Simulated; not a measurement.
# How many bands does the GW gap of CaZrS3 (Pnma) need?

Wanted: a G0W0 gap for CaZrS3 (Pnma) that is converged in bands and cutoff, or an estimate of the limit.

Program: an electronic-structure code. Level of theory: G0W0 on LDA, plane waves, PAW. Results are calculated unless marked as measured.

### 1. The structure

Symmetry: Pnma, No. 62, orthorhombic system. The conventional cell has a = 7.082 Å, b = 9.662 Å, c = 6.588 Å, α = 90.00°, β = 90.00°, γ = 90.00°. Nearest to Ca lie 8 S at 2.83 to 3.42 Å. Zr has 6 S at 2.56 to 2.58 Å nearest. Nearest to S lie 2 Zr at 2.56 to 2.58 Å and 3 Ca at 2.87 to 3.42 Å. Nearest to S lie 2 Zr at 2.56 Å and 2 Ca at 2.83 to 2.84 Å. Farther neighbours and most contacts between anions are not listed.

The cell and positions are those that the Materials Project relaxed with its own functionals (PBE, PBE+U or r2SCAN), kept fixed. The default PAW set here is soft_2. Its files were made with PBE.

### 2. 143 empty bands, screening to 27 eV

Now the one-shot GW correction: screening in the RPA, then the self-energy of the levels asked for.

input.yaml reads:

```yaml
crystal:
  lattice:
    - [7.082334, 0.0, 0.0]
    - [0.0, 9.662054, 0.0]
    - [0.0, 0.0, 6.5877]
  atoms:
    - { symbol: Ca, position: [0.09278, 0.25, 0.033387] }
    - { symbol: Ca, position: [0.40722, 0.75, 0.533387] }
    - { symbol: Ca, position: [0.59278, 0.25, 0.466613] }
    - { symbol: Ca, position: [0.90722, 0.75, 0.966613] }
    - { symbol: Zr, position: [0.0, 0.0, 0.5] }
    - { symbol: Zr, position: [0.5, 0.0, 0.0] }
    - { symbol: Zr, position: [0.5, 0.5, 0.0] }
    - { symbol: Zr, position: [0.0, 0.5, 0.5] }
    - { symbol: S, position: [0.190566, 0.56411, 0.816615] }
    - { symbol: S, position: [0.309434, 0.43589, 0.316615] }
    - { symbol: S, position: [0.690566, 0.93589, 0.683385] }
    - { symbol: S, position: [0.809434, 0.06411, 0.183385] }
    - { symbol: S, position: [0.809434, 0.43589, 0.183385] }
    - { symbol: S, position: [0.690566, 0.56411, 0.683385] }
    - { symbol: S, position: [0.309434, 0.06411, 0.316615] }
    - { symbol: S, position: [0.190566, 0.93589, 0.816615] }
    - { symbol: S, position: [0.965508, 0.25, 0.625417] }
    - { symbol: S, position: [0.534492, 0.75, 0.125417] }
    - { symbol: S, position: [0.465508, 0.25, 0.874583] }
    - { symbol: S, position: [0.034492, 0.75, 0.374583] }
kpoints:
  mp_grid: { grid: [2, 2, 2] }
hamiltonian:
  xc: lda
scf:
  occupations: { method: fixed }
gw:
  n_empty_bands: 143
  ecut_chi: 27
  qp_bands: [v4, c4]
  qp_kpoints: band_edges
  screening: { model: contour_deformation }
```

Launch:

```
$ dft run input.yaml --threads 24 --pin off --max-ram 82944MiB --backend cuda --events-out ev --progress --plain --runs-dir out --devices 1 --max-vram 78GiB
```

Numbers of over 12 decimals in the logs are rounded to 6 here.

What it wrote:

```text
GPUs: using 1 of 1 available (devices: 1).
Engine: dft, aarch64-unknown-linux-gnu
Pseudopotentials: kind: paw
Pseudopotential: Ca, paw, valence charge 10, recommended cutoff 420 eV (normal), Ca.paw
Pseudopotential: Zr, paw, valence charge 12, recommended cutoff 420 eV (normal), Zr.paw
Pseudopotential: S, paw, valence charge 6, recommended cutoff 420 eV (normal), S.paw
Functional definition: SPW92
  exchange = slater_x
  correlation = pw_c
[...]
Crystal: 20 atoms, lattice volume = 450.796 Å³
Basis set: ecut = 420 eV, 8793 PW (Γ)
Bands: 100, of which v1, the nominal top of the filled ones, is band 80 counted from 1 (79 counted from 0)
Symmetry: 8 space group operations
Space group: Pnma (ITA 62), of the structure as read, at distance tolerance 7.7e-5 Å
k-points: 8
Non-local potential: Ca, projectors of the file, l = 0: 3, l = 1: 2, l = 2: 2
Non-local potential: Zr, projectors of the file, l = 0: 3, l = 1: 2, l = 2: 2, l = 3: 2
Non-local potential: S, projectors of the file, l = 0: 2, l = 1: 2, l = 2: 2
PAW form: soft (Blöchl's): semilocal exchange-correlation on the pseudo side does not see the compensation charge
PAW frozen core: Ca, regenerated for the run's functional, and the local potential with it (the file was generated under x = pbe(κ = 0.804, μ = 0.219515), c = pbe(β = 0.066725))
PAW frozen core: Zr, regenerated for the run's functional, and the local potential with it (the file was generated under x = pbe(κ = 0.804, μ = 0.219515), c = pbe(β = 0.066725))
PAW frozen core: S, regenerated for the run's functional, and the local potential with it (the file was generated under x = pbe(κ = 0.804, μ = 0.219515), c = pbe(β = 0.066725))
PAW one-centre angular grid: Ca, 110 points (default); XC on 64 Gauss nodes
PAW one-centre angular grid: Zr, 590 points (default); XC on 64 Gauss nodes
PAW one-centre angular grid: S, 110 points (default); XC on 64 Gauss nodes
Initial density: superposition of atomic densities (neutral atoms: chi_scale 0, normalization atom), corrected by the library's trained network
Initial wavefunctions: pseudopotential atomic-orbital guess
[...]
Functional: x = slater, c = lda
SCF iter   1: F=—  HF=-33870.812834 eV  |F-HF|=—  |Δ(HF+E_count)|=         —  Δρ=6.45e-3  dr2=2.43e-1  ethr=1.77e-3  ⟨swp⟩=5.4  Hψ=2887  notcnv=0  defer=120
preconditioner: auto → Resta (q_TF=auto, 2.296 Å⁻¹)  ε∞=6.3  [insulator: Δε(μ)=0.983 eV  Ē_g=7.453 eV  n_scr=94 (ndim 8)  ℏωp=17.1 eV  f_vac=0.000  ε∞_Penn≈6.3]
SCF iter   2: F=—  HF=-33870.765007 eV  |F-HF|=—  |Δ(HF+E_count)|=   4.78e-2  Δρ=3.03e-3  dr2=2.98e-2  ethr=1.52e-4  ⟨swp⟩=2.1  Hψ=1225  notcnv=0  defer=140
SCF iter   3: F=—  HF=-33870.758944 eV  |F-HF|=—  |Δ(HF+E_count)|=   6.06e-3  Δρ=1.23e-3  dr2=5.94e-3  ethr=1.86e-5  ⟨swp⟩=1.5  Hψ=724  notcnv=0  defer=140
SCF iter   4: F=—  HF=-33870.757866 eV  |F-HF|=—  |Δ(HF+E_count)|=   1.08e-3  Δρ=1.42e-4  dr2=6.54e-5  ethr=3.71e-6  ⟨swp⟩=2.0  Hψ=946  notcnv=0  defer=127
SCF iter   5: F=—  HF=-33870.757889 eV  |F-HF|=—  |Δ(HF+E_count)|=   2.36e-5  Δρ=2.58e-5  dr2=4.98e-6  ethr=4.09e-8  ⟨swp⟩=2.0  Hψ=1182  notcnv=0  defer=92
SCF iter   6: F=—  HF=-33870.757890 eV  |F-HF|=—  |Δ(HF+E_count)|=   3.31e-7  Δρ=6.98e-6  dr2=2.60e-7  ethr=3.11e-9  ⟨swp⟩=2.0  Hψ=1192  notcnv=0  defer=92
SCF iter   7: F=-33870.757890 eV  HF=-33870.757890 eV  |F-HF|=4.45e-9  |Δ(HF+E_count)|=   3.35e-8  Δρ=1.55e-6  dr2=1.86e-8  ethr=6.25e-11  ⟨swp⟩=14.1  Hψ=3610  notcnv=0
SCF 1 converged in 7 iterations: F = -33870.757890 eV  dr2 = 1.86e-8
  greatest PAW one-centre occupation: 0.997 electrons in one spin orbital (limit 2), on the Zr atom at site 6 (counted from 0), in its partial waves of l = 0
[...]
NSCF: frozen V_eff on 8 k-points
the band table was solved once the SCF had ended and its energy, with any forces and stress, was formed, with the checks that follow a solve (3093 applications of the Hamiltonian). They found nothing against the state; the energy, forces and stress were not computed again (output.eigenvalues in the input reference)
[...]
NSCF: frozen V_eff on 8 k-points
G₀W₀ screening: q 1/8
[... further progress lines ...]
SCF converged after 7 iterations
[...]
0    84      8.1035    -9.9164    -4.1794   -15.5950  0.7434     9.6637     9.6026  root
     1    77      6.0792   -17.3548     2.6946   -15.0953  0.7344     6.5093     6.5144  root
     1    78      6.0792   -17.3548     2.6946   -15.0953  0.7344     6.5093     6.5144  root
     1    79      6.1146   -17.4342     2.8900   -14.8904  0.7309     6.4574     6.4608  root
     1    80      6.1146   -17.4342     2.8900   -14.8904  0.7309     6.4574     6.4608  root
     1    81      8.5750    -9.3760    -4.2652   -15.0924  0.7416    10.0931    10.0262  root
     1    82      8.5750    -9.3760    -4.2652   -15.0924  0.7416    10.0931    10.0262  root
     1    83      8.7531   -10.4545    -3.8871   -15.7652  0.7374    10.2402    10.1766  root
     1    84      8.7531   -10.4545    -3.8871   -15.7652  0.7374    10.2402    10.1766  root
     2    77      6.3382   -17.9403     2.7972   -15.5934  0.7395     6.7833     6.7884  root
     2    78      6.3382   -17.9403     2.7972   -15.5934  0.7395     6.7833     6.7884  root
     2    79      6.3399   -17.6830     2.7095   -15.4168  0.7395     6.7782     6.7832  root
     2    80      6.3399   -17.6830     2.7095   -15.4168  0.7395     6.7782     6.7832  root
     2    81      7.9433    -9.7046    -4.1878   -15.3760  0.7447     9.4851     9.4270  root
     2    82      7.9433    -9.7046    -4.1878   -15.3760  0.7447     9.4851     9.4270  root
     2    83      8.5042   -10.2949    -3.9200   -15.6748  0.7414    10.0275     9.9641  root
     2    84      8.5042   -10.2949    -3.9200   -15.6748  0.7414    10.0275     9.9641  root
     3    77      6.2471   -17.7064     2.9195   -15.1745  0.7331     6.6306     6.6347  root
     3    78      6.2471   -17.7064     2.9195   -15.1745  0.7331     6.6306     6.6347  root
     3    79      6.3273   -17.3651     2.7904   -14.9769  0.7344     6.7254     6.7296  root
     3    80      6.3273   -17.3651     2.7904   -14.9769  0.7344     6.7254     6.7296  root
     3    81      8.7072    -9.5512    -4.3255   -15.3441  0.7377    10.2471    10.1747  root
     3    82      8.7072    -9.5512    -4.3255   -15.3441  0.7377    10.2471    10.1747  root
     3    83      8.7749    -9.6359    -4.3172   -15.4055  0.7365    10.2990    10.2273  root
[...]
7    77      6.1090   -17.3441     2.8483   -14.8881  0.7300     6.4969     6.5012  root
     7    78      6.1090   -17.3441     2.8483   -14.8881  0.7300     6.4969     6.5012  root
     7    79      6.1090   -17.3441     2.8483   -14.8881  0.7300     6.4969     6.5012  root
     7    80      6.1090   -17.3441     2.8483   -14.8881  0.7300     6.4969     6.5012  root
     7    81      8.4521   -10.1849    -3.8980   -15.5142  0.7424     9.9432     9.8835  root
     7    82      8.4521   -10.1849    -3.8980   -15.5142  0.7424     9.9432     9.8835  root
     7    83      8.4521   -10.1849    -3.8980   -15.5142  0.7424     9.9432     9.8835  root
     7    84      8.4521   -10.1849    -3.8980   -15.5142  0.7424     9.9432     9.8835  root
```

Elapsed: 4.3 s, on 1 × NVIDIA GB200 (shared by 2 runs) with 24 threads of Arm Neoverse V2, shared host; peak memory 1.6 GiB; 11 s of CPU time.

Numbers from this step:

```
bands summed                                 : 223
RPA ε∞ on this mesh (eigenvalues)            : 11.66, 12.03, 14.77
plane waves in the screening matrix          : 135
q-points in the mesh                         : 8
G0W0 gap on the mesh                         : 2.073 eV
k of the valence top                         : 0, 0, 0
k of the conduction bottom                   : 0, 0, 0
starting gap on the mesh                     : 1.092 eV
Z at the valence top                         : 0.7462
Z at the conduction bottom                   : 0.7481
least direct G0W0 gap on the computed points : 2.073 eV
```

The gap on the mesh goes from 1.09 eV to 2.07 eV, a correction of +0.98 eV. Between the two edge states, bare exchange in place of the xc potential would open the gap by 7.56 eV, and correlation takes back 6.58 eV.

### 3. 406 empty bands, screening to 54 eV

Another rung: the empty bands reach about as high as the screening cutoff, so the two stay in balance.

input.yaml: that of step 2 with these lines changed.

```diff
@@ -33,4 +33,4 @@
 gw:
-  n_empty_bands: 143
-  ecut_chi: 27
+  n_empty_bands: 406
+  ecut_chi: 54
   qp_bands: [v4, c4]
```

What it wrote:

```text
GPUs: using 1 of 1 available (devices: 1).
[...]
Crystal: 20 atoms, lattice volume = 450.796 Å³
Basis set: ecut = 420 eV, 8793 PW (Γ)
Bands: 100, of which v1, the nominal top of the filled ones, is band 80 counted from 1 (79 counted from 0)
Symmetry: 8 space group operations
[...]
k-points: 8
[...]
SCF iter   1: F=—  HF=-33870.812834 eV  |F-HF|=—  |Δ(HF+E_count)|=         —  Δρ=6.45e-3  dr2=2.43e-1  ethr=1.77e-3  ⟨swp⟩=5.4  Hψ=2887  notcnv=0  defer=120
[...]
SCF iter   7: F=-33870.757890 eV  HF=-33870.757890 eV  |F-HF|=4.45e-9  |Δ(HF+E_count)|=   3.35e-8  Δρ=1.55e-6  dr2=1.86e-8  ethr=6.25e-11  ⟨swp⟩=14.1  Hψ=3610  notcnv=0
SCF 1 converged in 7 iterations: F = -33870.757890 eV  dr2 = 1.86e-8
[...]
NSCF: frozen V_eff on 8 k-points
[...]
G₀W₀ screening: q 1/8
[... further progress lines ...]
SCF converged after 7 iterations
[...]
0    84      8.1035    -9.9164    -4.7058   -15.5950  0.7331     9.1233     9.0762  root
     1    77      6.0792   -17.3548     2.3171   -15.0953  0.7234     6.1367     6.1369  root
     1    78      6.0792   -17.3548     2.3171   -15.0953  0.7234     6.1367     6.1369  root
     1    79      6.1146   -17.4342     2.5360   -14.8904  0.7194     6.1068     6.1068  root
     1    80      6.1146   -17.4342     2.5360   -14.8904  0.7194     6.1068     6.1068  root
     1    81      8.5750    -9.3760    -4.7660   -15.0924  0.7317     9.5727     9.5254  root
     1    82      8.5750    -9.3760    -4.7660   -15.0924  0.7317     9.5727     9.5254  root
     1    83      8.7531   -10.4545    -4.3958   -15.7652  0.7266     9.7098     9.6679  root
[...]
7    81      8.4521   -10.1849    -4.4044   -15.5142  0.7316     9.4178     9.3771  root
     7    82      8.4521   -10.1849    -4.4044   -15.5142  0.7316     9.4178     9.3771  root
     7    83      8.4521   -10.1849    -4.4044   -15.5142  0.7316     9.4178     9.3771  root
     7    84      8.4521   -10.1849    -4.4044   -15.5142  0.7316     9.4178     9.3771  root
```

Elapsed: 6.3 s, on 1 × NVIDIA GB200 (shared by 2 runs) with 24 threads; peak memory 2.3 GiB; 19 s of CPU time.

Numbers from this step:

```yaml
bands_summed: 486
rpa_eps_infinity_on_this_mesh_eigenvalues: 11.66, 12.03, 14.76
plane_waves_in_the_screening_matrix: 393
q_points_in_the_mesh: 8
g0w0_gap_on_the_mesh: 1.955 eV
k_of_the_valence_top: 0, 0, 0
k_of_the_conduction_bottom: 0, 0, 0
starting_gap_on_the_mesh: 1.092 eV
z_at_the_valence_top: 0.7342
z_at_the_conduction_bottom: 0.7381
least_direct_g0w0_gap_on_the_computed_points: 1.955 eV
```

Against the run with 2×2×2 mesh, 143 empty bands, screening to 27 eV, the gap moves by −0.12 eV.

### 4. 873 empty bands, screening to 90 eV

input.yaml: that of step 3 with these lines changed.

```diff
@@ -33,4 +33,4 @@
 gw:
-  n_empty_bands: 406
-  ecut_chi: 54
+  n_empty_bands: 873
+  ecut_chi: 90.0
   qp_bands: [v4, c4]
```

What it wrote:

```text
GPUs: using 1 of 1 available (devices: 1).
[...]
Crystal: 20 atoms, lattice volume = 450.796 Å³
Basis set: ecut = 420 eV, 8793 PW (Γ)
Bands: 100, of which v1, the nominal top of the filled ones, is band 80 counted from 1 (79 counted from 0)
Symmetry: 8 space group operations
[...]
k-points: 8
[...]
2    83      8.5042   -10.2949    -4.6699   -15.6748  0.7261     9.2343     9.2142  root *
     2    84      8.5042   -10.2949    -4.6699   -15.6748  0.7261     9.2343     9.2142  root *
[...]
7    81      8.4521   -10.1849    -4.6401   -15.5142  0.7270     9.1598     9.1414  root
     7    82      8.4521   -10.1849    -4.6401   -15.5142  0.7270     9.1598     9.1414  root
     7    83      8.4521   -10.1849    -4.6401   -15.5142  0.7270     9.1598     9.1414  root
     7    84      8.4521   -10.1849    -4.6401   -15.5142  0.7270     9.1598     9.1414  root
[key lines of the parts left out:]
SCF converged after 7 iterations
```

Elapsed: 16 s, on 1 × NVIDIA GB200 (shared by 2 runs) with 24 threads; peak memory 3.6 GiB.

Numbers from this step:

* bands summed: 953
* RPA ε∞ on this mesh (eigenvalues): 11.56, 11.94, 14.63
* plane waves in the screening matrix: 879
* G0W0 gap on the mesh: 2.002 eV
* k of the valence top: 0, 0, 0
* k of the conduction bottom: 0, 0, 0
* starting gap on the mesh: 1.092 eV
* least direct G0W0 gap on the computed points: 2.002 eV

Against the run with 2×2×2 mesh, 406 empty bands, screening to 54 eV, the gap moves by +0.05 eV.

[end of part 1 of 2]

[Paths, hosts, dates, memory and timing lines, banners, echoed tables and standing remarks are left out of the program output.]

[Logs are printed without paths, hosts, clocks, repeated set-up lines and the standing remarks that a program may print on its own settings, such as how far it seeks lower states.]

[Runs of the session that timed out or met a known fault of the program may be left out.]

[Cells called generated may have been cut or substituted from an entry of the Crystallography Open Database or the Materials Project.]

[Hosts, paths, dates, database ids (printed as entryN), source tags and the programs' standing remarks are cut or masked in the printed files.]
